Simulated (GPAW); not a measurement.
Consider MgV2O6 (C2/m).

```xyz
9
Lattice="4.6395 -1.7510 0.0000 4.6395 1.7510 0.0000 -2.4964 0.0000 6.2509" Properties=species:S:1:pos:R:3 pbc="T T T"
V     0.1695    0.0000    4.1031
V     6.6131    0.0000    2.1478
Mg    0.0000    0.0000    0.0000
O     1.0183    0.0000    5.5427
O     5.7643    0.0000    0.7082
O     1.7632    0.0000    2.7179
O     5.0194    0.0000    3.5330
O    -1.4417    0.0000    4.5232
O     8.2243    0.0000    1.7278
```

Absorber: atom 3, with 2 O at 2.02 Å and 4 O at 2.20 Å (distorted octahedral, site symmetry 2/m). Method: GPAW, LDA, full core hole (charged cell), 18-atom cell with 5.0 Å between holes, 4×3×3 k points, dipole transitions, Gaussian full width 0.9 eV up to 4 eV, rising linearly to 3.5 eV at 25 eV.

Question: Where do the maxima of the Mg K edge fall?

Main maxima up to 24 eV above the zero (height): 0.5 eV (0.37), 3.1 eV (0.29), 5.7 eV (2.03), 8.5 eV (3.17) and 19.8 eV (0.62). A K edge sees empty p states on the absorber. The total-energy difference plus the lowest empty eigenvalue puts the zero at 1295.11 eV. The tabulated edge of the element is 1303 eV. The functional and the charged cell's background leave an error in such absolute values: in the free atom LDA prices this hole 6.5 eV below PBE (computed apart), and PBE is itself good to a few eV.

The Mg K spectrum (energy from the lowest empty level; intensity scaled to a mean of 1 over the first 20 eV; polarised curves are means over the symmetry-equivalent atoms):

```
E (eV)  isotropic  ε ∥ x  ε ∥ y  ε ∥ z
  -2.0       0.00   0.00   0.00   0.00
  -1.4       0.00   0.00   0.00   0.00
  -0.8       0.01   0.01   0.02   0.00
  -0.2       0.15   0.12   0.28   0.05
   0.4       0.37   0.36   0.47   0.26
   1.0       0.29   0.31   0.21   0.36
   1.6       0.14   0.16   0.13   0.14
   2.2       0.15   0.08   0.19   0.17
   2.8       0.27   0.23   0.22   0.36
   3.4       0.28   0.35   0.10   0.38
   4.0       0.19   0.18   0.05   0.33
   4.6       0.29   0.60   0.03   0.25
   5.2       1.35   3.05   0.07   0.94
   5.8       1.99   4.25   0.32   1.40
   6.4       1.24   2.08   0.73   0.91
   7.0       1.26   1.24   1.38   1.16
   7.6       2.20   1.34   3.11   2.16
   8.2       3.06   1.27   5.27   2.65
   8.8       3.00   1.06   5.61   2.34
   9.4       2.21   0.95   3.87   1.80
  10.0       1.59   1.13   2.18   1.45
  10.6       1.45   1.45   1.49   1.40
  11.2       1.50   1.67   1.31   1.53
  11.8       1.44   1.61   1.09   1.62
  12.4       1.20   1.28   0.79   1.52
  13.0       0.93   0.90   0.57   1.31
  13.6       0.72   0.67   0.43   1.06
  14.2       0.60   0.61   0.33   0.85
  14.8       0.56   0.68   0.25   0.74
  15.4       0.57   0.77   0.20   0.74
  16.0       0.60   0.80   0.20   0.82
  16.6       0.62   0.73   0.24   0.90
  17.2       0.61   0.63   0.30   0.91
  17.8       0.60   0.58   0.36   0.85
  18.4       0.60   0.62   0.41   0.76
  19.0       0.61   0.71   0.44   0.68
  19.6       0.62   0.78   0.46   0.61
  20.2       0.62   0.81   0.47   0.57
  20.8       0.60   0.79   0.48   0.53
  21.4       0.58   0.73   0.48   0.52
  22.0       0.55   0.64   0.47   0.55
  22.6       0.53   0.54   0.45   0.61
  23.2       0.52   0.45   0.44   0.68
  23.8       0.52   0.39   0.43   0.73
  24.4       0.51   0.36   0.43   0.75
  25.0       0.50   0.34   0.42   0.72
  25.6       0.48   0.33   0.43   0.67
  26.2       0.45   0.33   0.44   0.59
  26.8       0.43   0.33   0.46   0.51
  27.4       0.42   0.34   0.48   0.43
  28.0       0.41   0.36   0.49   0.37
  28.6       0.40   0.39   0.49   0.33
  29.2       0.40   0.44   0.46   0.30
  29.8       0.40   0.49   0.43   0.29
  30.4       0.41   0.53   0.40   0.29
  31.0       0.42   0.56   0.39   0.30
  31.6       0.42   0.57   0.39   0.30
```

The hole lies in one spin channel, while the script sums the empty states of both and takes the lower zero; where the two channels are split, this blurs and shifts the curve. The starting moments shrank to 0.00 μB or less, so this is hardly a magnetic state. The holes are only 5.0 Å apart, so the shape is probably not converged with cell size; no larger cell was run here. The mesh is coarse (0.36 Å⁻¹ between points), so small maxima may be mesh ripples. The structure is a published determination, not relaxed.

Measured cost of the runs behind these results (GPAW, LDA, spin-polarised, MgV2O6, cutoff 500 eV), all on 4 MPI ranks of Arm Neoverse V1, shared host:

| run | atoms | k-mesh | spectrum's k-mesh | empty bands | core hole | wall time |
| --- | --- | --- | --- | --- | --- | --- |
| SCF | 9 | 6×6×4 | – | – | – | 2.2 min |
| core-level spectrum | 18 | 3×2×2 | 4×3×3 | 144 | FCH | 6.5 min |

[Banner, clock and machine lines of the logs are left out without a mark of their own.]

[Logs are printed without paths, hosts, clocks, repeated set-up lines and the standing remarks that a program may print on its own settings, such as how far it seeks lower states.]

[Hosts, paths, dates, database ids (printed as entryN), source tags and the programs' standing remarks are cut or masked in the printed files.]

[Lists of maxima count a maximum above −3 eV only where it reaches 4 % of the highest in the window and stands out from its surroundings by 2 % of it (1.5 % where it reaches 55 %); shoulders and weaker maxima are passed over, and of the rest the first, up to two pre-edge ones and the few strongest are named.]
